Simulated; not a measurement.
# Muon sites in Li2ZrO3

Wanted: stable muon positions in Li2ZrO3, their energies and their couplings to electrons and nuclei. The muon is a hydrogen atom in the runs.

Program: an electronic-structure code. Level of theory: DFT, PBE, plane-wave PAW, PAW set soft_1, spin-polarised where the cell is neutral, scalar-relativistic. Results are calculated unless marked as measured.

## Step 1: Set-up

The cell holds 25 atoms: 4 Zr, 12 O, 8 Li and 1 H. Its edges and angles: a = 5.263 Å, b = 5.263 Å, c = 10.084 Å, α = 86.3°, β = 93.7°, γ = 61.8°. It derives from Li2ZrO3. Nearest the centre at fractional (0.069, 0.424, 0.692): H25 at 0.00 Å, O8 at 1.76 Å, Zr2 at 1.83 Å, Li24 at 1.84 Å, Li22 at 1.85 Å, O16 at 1.91 Å, O13 at 1.92 Å, O12 at 1.96 Å. The cell carries charge +1.

## Step 2: Start at (0.069, 0.424, 0.692), cell charge +1

The muon is put into a void, 1.76 Å from the nearest atom. The cell has one electron fewer, as for a bare positive muon.

input.yaml reads:

```yaml
crystal:
  lattice:
    - [2.70445, -4.51545, 0.0]
    - [-2.70445, -4.51545, 0.0]
    - [-1.26524687, 0.0, -10.00465133]
  atoms:
    - { symbol: Zr, position: [0.2169, 0.9669, 0.125] }
    - { symbol: Zr, position: [0.7169, 0.4669, 0.625] }
    - { symbol: Zr, position: [0.2831, 0.5331, 0.375] }
    - { symbol: Zr, position: [0.7831, 0.0331, 0.875] }
    - { symbol: O, position: [0.85045, 0.31275, 0.01105] }
    - { symbol: O, position: [0.35045, 0.81275, 0.51105] }
    - { symbol: O, position: [0.56275, 0.60045, 0.23895] }
    - { symbol: O, position: [0.06275, 0.10045, 0.73895] }
    - { symbol: O, position: [0.64955, 0.18725, 0.48895] }
    - { symbol: O, position: [0.14955, 0.68725, 0.98895] }
    - { symbol: O, position: [0.93725, 0.89955, 0.26105] }
    - { symbol: O, position: [0.43725, 0.39955, 0.76105] }
    - { symbol: O, position: [0.0, 0.5, 0.5] }
    - { symbol: O, position: [0.5, 0.0, 0.0] }
    - { symbol: O, position: [0.25, 0.25, 0.25] }
    - { symbol: O, position: [0.75, 0.75, 0.75] }
    - { symbol: Li, position: [0.5445, 0.2945, 0.125] }
    - { symbol: Li, position: [0.0445, 0.7945, 0.625] }
    - { symbol: Li, position: [0.9555, 0.2055, 0.375] }
    - { symbol: Li, position: [0.4555, 0.7055, 0.875] }
    - { symbol: Li, position: [0.858, 0.608, 0.125] }
    - { symbol: Li, position: [0.358, 0.108, 0.625] }
    - { symbol: Li, position: [0.642, 0.892, 0.375] }
    - { symbol: Li, position: [0.142, 0.392, 0.875] }
    - { symbol: H, position: [0.06889, 0.42447, 0.69166] }
total_charge: 1
kpoints:
  mp_grid: { grid: [2, 2, 1] }
scf:
  lower_state_search: "off"
  occupations: { method: fermi_dirac, width: 0.02 }
hamiltonian:
  xc: pbe
  pseudopotentials: { kind: paw, paw: { folder: soft_1 } }
output:
  forces: true
# [... lines on directions and stored grids left out ...]
relax:
  f_tol: 0.03
  max_steps: 35
```

The run is started by

```sh
$ dft run input.yaml --threads 4 --pin off --max-ram 8192MiB --backend cpu --events-out ev --progress --plain --runs-dir out
```

Numbers of over 12 decimals in the logs are rounded to 6 here.

Log:

```text
Engine: dft, aarch64-unknown-linux-gnu
Pseudopotentials: kind: paw
Pseudopotential: Zr, paw, valence charge 12, recommended cutoff 420 eV (normal), soft_1/Zr.paw
Pseudopotential: O, paw, valence charge 6, recommended cutoff 420 eV (normal), soft_1/O.paw
Pseudopotential: Li, paw, valence charge 3, recommended cutoff 420 eV (normal), soft_1/Li.paw
Pseudopotential: H, paw, valence charge 1, recommended cutoff 420 eV (normal), soft_1/H.paw
Functional definition: PBE
  parameter kappa = 0.804
  parameter beta = 0.066725
  exchange = pbe_x(kappa = kappa, mu = beta*pi^2/3)
  correlation = pbe_c(beta = beta)
Crystal: 25 atoms, lattice volume = 244.350 Å³
Basis set: ecut = 420 eV, 4771 PW (Γ), exchange–correlation on 72×72×144 points (8 copies of the dense FFT grid, shifted against one another)
Bands: 97, of which v1, the nominal top of the filled ones, is band 72 counted from 1 (71 counted from 0)
Symmetry: 1 space group operations
Space group: P1 (ITA 1), of the structure as read, at distance tolerance 6.3e-5 Å
k-points: 4
Non-local potential: Zr, projectors of the file, l = 0: 3, l = 1: 2, l = 2: 2, l = 3: 1
Non-local potential: O, projectors of the file, l = 0: 2, l = 1: 2, l = 2: 1
Non-local potential: Li, projectors of the file, l = 0: 3, l = 1: 2, l = 2: 1
Non-local potential: H, projectors of the file, l = 0: 2, l = 1: 1
PAW form: soft (Blöchl's): semilocal exchange-correlation on the pseudo side does not see the compensation charge
PAW one-centre angular grid: Zr, 590 points (default); XC on 64 Gauss nodes
PAW one-centre angular grid: O, 110 points (default); XC on 64 Gauss nodes
PAW one-centre angular grid: Li, 110 points (default); XC on 96 Gauss nodes
PAW one-centre angular grid: H, 110 points (default); XC on 64 Gauss nodes
Initial density: superposition of atomic densities (chi_scale 0.1, normalization cell, long waves kept (reshape's long-wave potential 0.04 eV rms))
Initial wavefunctions: pseudopotential atomic-orbital guess
Functional: x = pbe(κ = 0.804, μ = 0.219515), c = pbe(β = 0.066725)
SCF iter   1: F=—  HF=-25240.159783 eV  |F-HF|=—  |Δ(HF+E_count)|=         —  Δρ=5.72e-2  dr2=7.82e0  ethr=3.10e-3  ⟨swp⟩=5.5  Hψ=1510  notcnv=0  defer=19
preconditioner: auto → Resta (q_TF=auto, 2.498 Å⁻¹)  ε∞=4.8  [insulator: Δε(μ)=1.855 eV  Ē_g=11.890 eV  σ=0.020 eV  W_gap=1.00  n_scr=60 (ndim 8)  ℏωp=23.3 eV  f_vac=0.000  D(μ)=0.00/eV (n_scr^D=0)  ε∞_Penn≈4.8]
SCF iter   2: F=—  HF=-25239.223314 eV  |F-HF|=—  |Δ(HF+E_count)|=   9.36e-1  Δρ=3.15e-2  dr2=2.50e0  ethr=3.10e-3  ⟨swp⟩=3.0  Hψ=760  notcnv=0  defer=76
SCF iter   3: F=—  HF=-25239.058205 eV  |F-HF|=—  |Δ(HF+E_count)|=   1.65e-1  Δρ=4.64e-3  dr2=5.99e-2  ethr=1.73e-3  ⟨swp⟩=3.0  Hψ=711  notcnv=0  defer=74
[...]
NSCF: frozen V_eff on 4 k-points
[...]
SCF converged after 6 iterations
Free energy (F): -25242.945539 eV
Harris-Foulkes:  -25242.945539 eV  (|F-HF|=1.87e-9)
Internal energy: -25242.945539 eV  (E = F + TS)
E sigma→0 (E₀):  -25242.945539 eV
Fermi energy:    8.885764 eV
[...]
--- Forces (eV/Å), atoms counted from 1 ---
  atom   1  Zr    -0.00959119    -0.01318403     0.01751733
  atom   2  Zr    -0.00271626    -0.01368867    -0.00193184
  atom   3  Zr     0.00298293    -0.00367806     0.00618961
  atom   4  Zr     0.01280931     0.00274707     0.00417003
  atom   5  O     -0.00510383    -0.00428127     0.00136100
  atom   6  O      0.00186926    -0.00156356    -0.00754162
  atom   7  O      0.00317578     0.00044680    -0.00512540
  atom   8  O      0.00077239     0.02174269     0.01259895
[...]
atom  22  Li    -0.00154056     0.00093154    -0.00150040
  atom  23  Li    -0.00406799    -0.00328738     0.00049785
  atom  24  Li     0.00149895    -0.00061043    -0.00021590
  atom  25  H     -0.01082899     0.01198531     0.00227368
  max |Σ_I F_I| component: 3.45e-5 eV/Å
--- Band table (eV) ---
  k-point 0: bands = [... 68 lower, 6.6662, 6.7154, 6.7872, 6.8142, 11.9641, 12.0224, 12.1146, 12.2151, ... 21 higher]
  k-point 1: bands = [... 68 lower, 6.3938, 6.4975, 6.5353, 6.5619, 11.3868, 11.4449, 11.8693, 11.9780, ... 21 higher]
  k-point 2: bands = [... 68 lower, 6.4306, 6.4831, 6.5392, 6.5441, 11.3535, 11.5162, 11.8451, 11.8728, ... 21 higher]
  k-point 3: bands = [... 68 lower, 6.4798, 6.5750, 6.5857, 6.8679, 10.9020, 11.4549, 11.5687, 12.2368, ... 21 higher]
--- Relaxed structure (15 steps of the walk, 14 accepted, 0 SCFs on fresh bases) ---
  F+E_penalty+E_count = -25242.94553924 eV   max|allowed force component| = 2.174e-2 eV/Å
  atoms:
    - { symbol: Zr, position: [0.211893, 0.959279, 0.128438] }
    - { symbol: Zr, position: [0.725059, 0.468215, 0.621317] }
    - { symbol: Zr, position: [0.289513, 0.526087, 0.374578] }
    - { symbol: Zr, position: [0.786855, 0.016334, 0.881171] }
    - { symbol: O, position: [0.848554, 0.288846, 0.00864089] }
    - { symbol: O, position: [0.355361, 0.793575, 0.506386] }
    - { symbol: O, position: [0.551898, 0.593949, 0.243420] }
    - { symbol: O, position: [0.034069, 0.107692, 0.745965] }
    - { symbol: O, position: [0.655046, 0.192946, 0.495072] }
    - { symbol: O, position: [0.136403, 0.691924, 0.994285] }
    - { symbol: O, position: [0.950920, 0.884788, 0.259512] }
    - { symbol: O, position: [0.427190, 0.413784, 0.760169] }
    - { symbol: O, position: [0.018154, 0.492375, 0.510337] }
    - { symbol: O, position: [0.482444, 0.00423437, -0.00278349] }
    - { symbol: O, position: [0.246487, 0.241476, 0.252807] }
    - { symbol: O, position: [0.728596, 0.760237, 0.747086] }
    - { symbol: Li, position: [0.536032, 0.304920, 0.119040] }
    - { symbol: Li, position: [-0.00280686, 0.862771, 0.598875] }
    - { symbol: Li, position: [0.939447, 0.201667, 0.365746] }
    - { symbol: Li, position: [0.417104, 0.733839, 0.866193] }
    - { symbol: Li, position: [0.862602, 0.606543, 0.131177] }
    - { symbol: Li, position: [0.378755, 0.081654, 0.608269] }
    - { symbol: Li, position: [0.627472, 0.885091, 0.365088] }
    - { symbol: Li, position: [0.115143, 0.366284, 0.899465] }
    - { symbol: H, position: [0.246702, 0.445960, 0.711405] }
```

It took 24 s on 4 threads of Arm Neoverse V1, shared host; peak memory 0.79 GiB; 88 s of CPU time.

The steps of the relaxation:

| step | energy less that of the first step (eV) | largest force component (eV/Å) |
| --- | --- | --- |
| 1 | 0.0000 | 3.3807 |
| 2 | -1.4484 | 0.8652 |
| 3 | -1.9069 | 1.2549 |
| 4 | -2.4616 | 1.3152 |
| 5 | -2.9943 | 1.5188 |
| 6 | -3.2490 | 4.0531 |
| 7 | -3.7101 | 0.4597 |
| 8 | -3.7369 | 0.5037 |
| 9 | -3.8179 | 0.5153 |
| 10 | -3.8328 | 0.6699 |
| 11 | -3.8537 | 0.1334 |
| 12 | -3.8559 | 0.0652 |
| 13 | -3.8552 | 0.1307 |
| 14 | -3.8581 | 0.0445 |
| 15 | -3.8592 | 0.0217 |

Relaxation step 13 was tried and not accepted.

The atoms that moved most (Å):

| atom | dx | dy | dz | length |
| --- | --- | --- | --- | --- |
| H25 | 0.398 | -0.900 | -0.198 | 1.004 |
| Li18 | -0.280 | -0.095 | 0.261 | 0.394 |
| Li24 | -0.034 | 0.237 | -0.245 | 0.343 |
| Li22 | 0.149 | 0.025 | 0.167 | 0.225 |
| Li20 | -0.169 | 0.045 | 0.088 | 0.196 |
| O8 | -0.106 | 0.097 | -0.070 | 0.160 |
| Li23 | -0.008 | 0.097 | 0.099 | 0.139 |
| O5 | 0.063 | 0.116 | 0.024 | 0.134 |

Final coordinates:

```xyz
25
Lattice="2.7045 -4.5155 0.0000 -2.7045 -4.5155 0.0000 -1.2652 0.0000 -10.0047" Properties=species:S:1:pos:R:3 pbc="T T T"
Zr   -2.1838   -5.2884   -1.2850
Zr   -0.0915   -5.3882   -6.2161
Zr   -1.1137   -3.6828   -3.7475
Zr    0.9689   -3.6268   -8.8158
O     1.5028   -5.1359   -0.0864
O    -1.8258   -5.1880   -5.0662
O    -0.4217   -5.1740   -2.4353
O    -1.1429   -0.6401   -7.4631
O     0.6233   -3.8291   -4.9530
O    -2.7604   -3.7403   -9.9475
O    -0.1495   -8.2890   -2.5963
O    -0.9255   -3.7974   -7.6052
O    -1.9282   -2.3053   -5.1057
O     1.2968   -2.1976    0.0278
O    -0.3063   -2.2034   -2.5292
O    -1.0308   -6.7228   -7.4743
Li    0.4744   -3.7973   -1.1910
Li   -3.0986   -3.8831   -5.9915
Li    1.5325   -5.1526   -3.6592
Li   -1.9525   -5.1970   -8.6660
Li    0.5265   -6.6339   -1.3124
Li    0.0339   -2.0790   -6.0855
Li   -1.1586   -6.8299   -3.6526
Li   -1.8172   -2.1739   -8.9988
H    -1.4390   -3.1277   -7.1174
```

Nearest to the muon at the end: O 0.97 Å, Li 2.08 Å, Li 2.14 Å, Li 2.14 Å, O 2.23 Å, O 2.50 Å. The second moment of the nuclear dipoles gives a zero-field width Δ of 0.284 μs⁻¹.

## Step 3: Start at (0.069, 0.424, 0.692), neutral cell

The muon is put into a void, 1.76 Å from the nearest atom. The cell keeps the electron, as for muonium.

Changes to input.yaml since step 2:

```diff
@@ -30,4 +30,5 @@
     - { symbol: Li, position: [0.142, 0.392, 0.875] }
-    - { symbol: H, position: [0.06889, 0.42447, 0.69166] }
-total_charge: 1
+    - { symbol: H, position: [0.06889, 0.42447, 0.69166], spin: 0.8 }
+magnetization:
+  spin_polarized: true
 kpoints:
```

Log:

```text
[...]
Crystal: 25 atoms, lattice volume = 244.350 Å³
Basis set: ecut = 420 eV, 4771 PW (Γ), exchange–correlation on 72×72×144 points (8 copies of the dense FFT grid, shifted against one another)
Bands: 98, of which v1, the nominal top of the filled ones, is band 73 counted from 1 (72 counted from 0)
Symmetry: 1 space group operations
[...]
k-points: 4
[...]
Starting moments: Σ|m| = 0.8 μB on 1 of 25 sites
[...]
SCF iter   1: F=—  HF=-25230.520905 eV  |F-HF|=—  |Δ(HF+E_count)|=         —  Δρ=2.61e-2 (↑2.58e-2 ↓2.61e-2)  dr2=5.32e0  dr2_m=7.05e-2  M=1.000 μB ∫|m|=1.003 μB  β_m=0.30  ethr=3.10e-3  ⟨swp⟩=6.0  Hψ=3156  notcnv=0  defer=5
[...]
spin=Collinear: Resta preconditioning applied to the charge; magnetization (m = ρ↑ − ρ↓) channel mixes plain (no charge-response kernel on spin).
[...]
- { symbol: O, position: [0.061633, 0.092777, 0.741330] }
    - { symbol: O, position: [0.654535, 0.187139, 0.494984] }
    - { symbol: O, position: [0.136020, 0.697702, 0.991580] }
    - { symbol: O, position: [0.949443, 0.885871, 0.258068] }
    - { symbol: O, position: [0.411499, 0.416341, 0.756027] }
    - { symbol: O, position: [0.005301, 0.497646, 0.503228] }
    - { symbol: O, position: [0.490333, 2.115466353033149e-5, -0.00107401] }
    - { symbol: O, position: [0.250745, 0.240361, 0.250739] }
    - { symbol: O, position: [0.732801, 0.760626, 0.747140] }
    - { symbol: Li, position: [0.556121, 0.284797, 0.127896] }
    - { symbol: Li, position: [0.000214138, 0.855296, 0.597708] }
    - { symbol: Li, position: [0.942917, 0.202691, 0.366536] }
    - { symbol: Li, position: [0.408450, 0.750872, 0.861797] }
    - { symbol: Li, position: [0.862205, 0.610798, 0.128306] }
    - { symbol: Li, position: [0.369454, 0.080995, 0.610940] }
    - { symbol: Li, position: [0.631544, 0.874786, 0.370366] }
    - { symbol: Li, position: [0.116760, 0.379067, 0.906346] }
    - { symbol: H, position: [0.219428, 0.447243, 0.719229] }
[key lines of the parts left out:]
SCF converged after 7 iterations
Magnetization: -0.0000 μB (72.5000 up, 72.5000 down)
Free energy (F): -25231.870658 eV
Fermi energy:    11.098479 eV
```

It took 1.9 min on 4 threads; peak memory 0.84 GiB; 7.5 min of CPU time.

Step by step:

| step | energy less that of the first step (eV) | largest force component (eV/Å) |
| --- | --- | --- |
| 1 | 0.0000 | 1.5018 |
| 2 | -0.5609 | 0.6251 |
| 3 | -0.7526 | 0.3743 |
| 4 | -0.9179 | 0.3866 |
| 5 | -0.9798 | 0.4410 |
| 6 | -1.0123 | 0.2553 |
| 7 | -1.1152 | 0.5984 |
| 8 | -0.6083 | 6.0637 |
| 9 | -1.1820 | 0.7013 |
| 10 | -1.3635 | 0.5709 |
| 11 | -1.2649 | 3.0261 |
| 12 | -1.4801 | 0.4191 |
| 13 | -1.5244 | 0.2343 |
| 14 | -1.5351 | 0.1136 |
| 15 | -1.5350 | 0.1063 |
| 16 | -1.5351 | 0.1133 |
| 17 | -1.5350 | 0.1061 |
| 18 | -1.5401 | 0.0398 |
| 19 | -1.5406 | 0.0323 |
| 20 | -1.5407 | 0.0054 |

Relaxation steps 8, 11, 15, 17 were tried and not accepted.

The atoms that moved most (Å):

| atom | dx | dy | dz | length |
| --- | --- | --- | --- | --- |
| H25 | 0.311 | -0.783 | -0.276 | 0.886 |
| Li18 | -0.250 | -0.075 | 0.273 | 0.377 |
| Li24 | -0.073 | 0.172 | -0.314 | 0.365 |
| Li20 | -0.233 | 0.008 | 0.132 | 0.268 |
| Li22 | 0.122 | 0.070 | 0.141 | 0.199 |
| Li23 | 0.024 | 0.125 | 0.046 | 0.135 |
| O12 | -0.109 | 0.040 | 0.050 | 0.126 |
| Li19 | -0.016 | 0.069 | 0.085 | 0.111 |

Final coordinates:

```
Zr O Li H
1.0
     2.70445   -4.51545    0.00000
    -2.70445   -4.51545    0.00000
    -1.26525    0.00000  -10.00465
Zr O Li H
4 12 8 1
Direct
  0.21690 0.95422 0.12621
  0.72205 0.46298 0.62570
  0.28838 0.52371 0.37631
  0.78106 0.03330 0.87599
  0.85142 0.29475 0.00888
  0.35450 0.79812 0.50365
  0.55515 0.59237 0.24377
  0.06163 0.09278 0.74133
  0.65454 0.18714 0.49498
  0.13602 0.69770 0.99158
  0.94944 0.88587 0.25807
  0.41150 0.41634 0.75603
  0.00530 0.49765 0.50323
  0.49033 0.00002 0.99893
  0.25075 0.24036 0.25074
  0.73280 0.76063 0.74714
  0.55612 0.28480 0.12790
  0.00021 0.85530 0.59771
  0.94292 0.20269 0.36654
  0.40845 0.75087 0.86180
  0.86220 0.61080 0.12831
  0.36945 0.08100 0.61094
  0.63154 0.87479 0.37037
  0.11676 0.37907 0.90635
  0.21943 0.44724 0.71923
```

Nearest to the muon at the end: O 0.99 Å, Li 2.05 Å, Li 2.12 Å, Li 2.14 Å, O 2.33 Å, O 2.35 Å. The cell's moment is 0.00 μB: the start moment was lost and the run ended unpolarised, so it gives no muonium coupling; whether a polarised solution lies lower at this site wasn't tested.

## Step 4: Start at (0.755, 0.397, 0.084), cell charge +1

The muon is put 0.93 Å from its nearest atom, a rough guess at a bonding site. The cell has one electron fewer, as for a bare positive muon.

Changes to input.yaml since step 3:

```diff
@@ -30,5 +30,4 @@
     - { symbol: Li, position: [0.142, 0.392, 0.875] }
-    - { symbol: H, position: [0.06889, 0.42447, 0.69166], spin: 0.8 }
-magnetization:
-  spin_polarized: true
+    - { symbol: H, position: [0.75489, 0.39724, 0.08376] }
+total_charge: 1
 kpoints:
@@ -43,3 +42,2 @@
   forces: true
-# [... lines on directions and stored grids left out ...]
 relax:
```

Log:

```text
[...]
Crystal: 25 atoms, lattice volume = 244.350 Å³
Basis set: ecut = 420 eV, 4771 PW (Γ), exchange–correlation on 72×72×144 points (8 copies of the dense FFT grid, shifted against one another)
Bands: 97, of which v1, the nominal top of the filled ones, is band 72 counted from 1 (71 counted from 0)
Symmetry: 1 space group operations
[...]
k-points: 4
[...]
SCF iter   1: F=—  HF=-25242.071871 eV  |F-HF|=—  |Δ(HF+E_count)|=         —  Δρ=5.81e-2  dr2=8.04e0  ethr=3.10e-3  ⟨swp⟩=5.8  Hψ=1551  notcnv=0  defer=8
[...]
SCF iter   7: F=-25240.936282 eV  HF=-25240.936282 eV  |F-HF|=1.98e-7  |Δ(HF+E_count)|=   2.52e-6  Δρ=2.40e-5  dr2=1.66e-6  ethr=1.56e-8  ⟨swp⟩=4.0  Hψ=1165  notcnv=0
SCF 1 converged in 7 iterations: F = -25240.936282 eV  dr2 = 1.66e-6
[...]
- { symbol: O, position: [0.561112, 0.586254, 0.243544] }
    - { symbol: O, position: [0.048377, 0.100757, 0.745341] }
    - { symbol: O, position: [0.654174, 0.190760, 0.497334] }
    - { symbol: O, position: [0.146834, 0.716995, 0.989304] }
    - { symbol: O, position: [0.957947, 0.885959, 0.257597] }
    - { symbol: O, position: [0.449795, 0.400576, 0.761804] }
    - { symbol: O, position: [0.00156151, 0.496900, 0.503098] }
    - { symbol: O, position: [0.503019, 0.00460643, 0.00524502] }
    - { symbol: O, position: [0.260808, 0.237176, 0.253940] }
    - { symbol: O, position: [0.732625, 0.759873, 0.749622] }
    - { symbol: Li, position: [0.594573, 0.226808, 0.157685] }
    - { symbol: Li, position: [0.026536, 0.818261, 0.614877] }
    - { symbol: Li, position: [0.971504, 0.179225, 0.382677] }
    - { symbol: Li, position: [0.379688, 0.761981, 0.842315] }
    - { symbol: Li, position: [0.911042, 0.604228, 0.144171] }
    - { symbol: Li, position: [0.362176, 0.116852, 0.624109] }
    - { symbol: Li, position: [0.639573, 0.870755, 0.385492] }
    - { symbol: Li, position: [0.145666, 0.387681, 0.879885] }
    - { symbol: H, position: [0.675168, 0.492069, 0.013204] }
[key lines of the parts left out:]
SCF converged after 6 iterations
Free energy (F): -25242.960217 eV
Fermi energy:    8.890261 eV
```

It took 19 s on 4 threads; peak memory 0.73 GiB; 67 s of CPU time.

Step by step:

| step | energy less that of the first step (eV) | largest force component (eV/Å) |
| --- | --- | --- |
| 1 | 0.0000 | 3.3118 |
| 2 | -1.2914 | 1.3430 |
| 3 | -1.6340 | 0.7952 |
| 4 | -1.8362 | 0.9876 |
| 5 | -1.9297 | 1.1409 |
| 6 | -1.9733 | 0.3010 |
| 7 | -1.9787 | 0.3660 |
| 8 | -2.0119 | 0.1864 |
| 9 | -2.0180 | 0.0749 |
| 10 | -2.0221 | 0.0549 |
| 11 | -2.0228 | 0.0729 |
| 12 | -2.0238 | 0.0429 |
| 13 | -2.0239 | 0.0287 |

The atoms that moved most (Å):

| atom | dx | dy | dz | length |
| --- | --- | --- | --- | --- |
| H25 | -0.383 | -0.068 | 0.706 | 0.806 |
| Li20 | -0.316 | 0.087 | 0.327 | 0.463 |
| Li17 | 0.277 | 0.080 | -0.327 | 0.436 |
| Li21 | 0.129 | -0.222 | -0.192 | 0.321 |
| Zr1 | 0.137 | 0.012 | -0.075 | 0.156 |
| Li23 | 0.038 | 0.107 | -0.105 | 0.154 |
| O10 | -0.088 | -0.122 | -0.004 | 0.151 |
| Li18 | -0.100 | -0.026 | 0.101 | 0.145 |

Nearest to the muon at the end: O 0.98 Å, Li 2.05 Å, Li 2.15 Å, Li 2.16 Å, O 2.40 Å, O 2.44 Å. The second moment of the nuclear dipoles gives a zero-field width Δ of 0.283 μs⁻¹.

[end of part 1 of 2]

[Logs are printed without paths, hosts, clocks, repeated set-up lines and the standing remarks that a program may print on its own settings, such as how far it seeks lower states.]

[Hosts, paths, dates, database ids (printed as entryN), source tags and the programs' standing remarks are cut or masked in the printed files.]
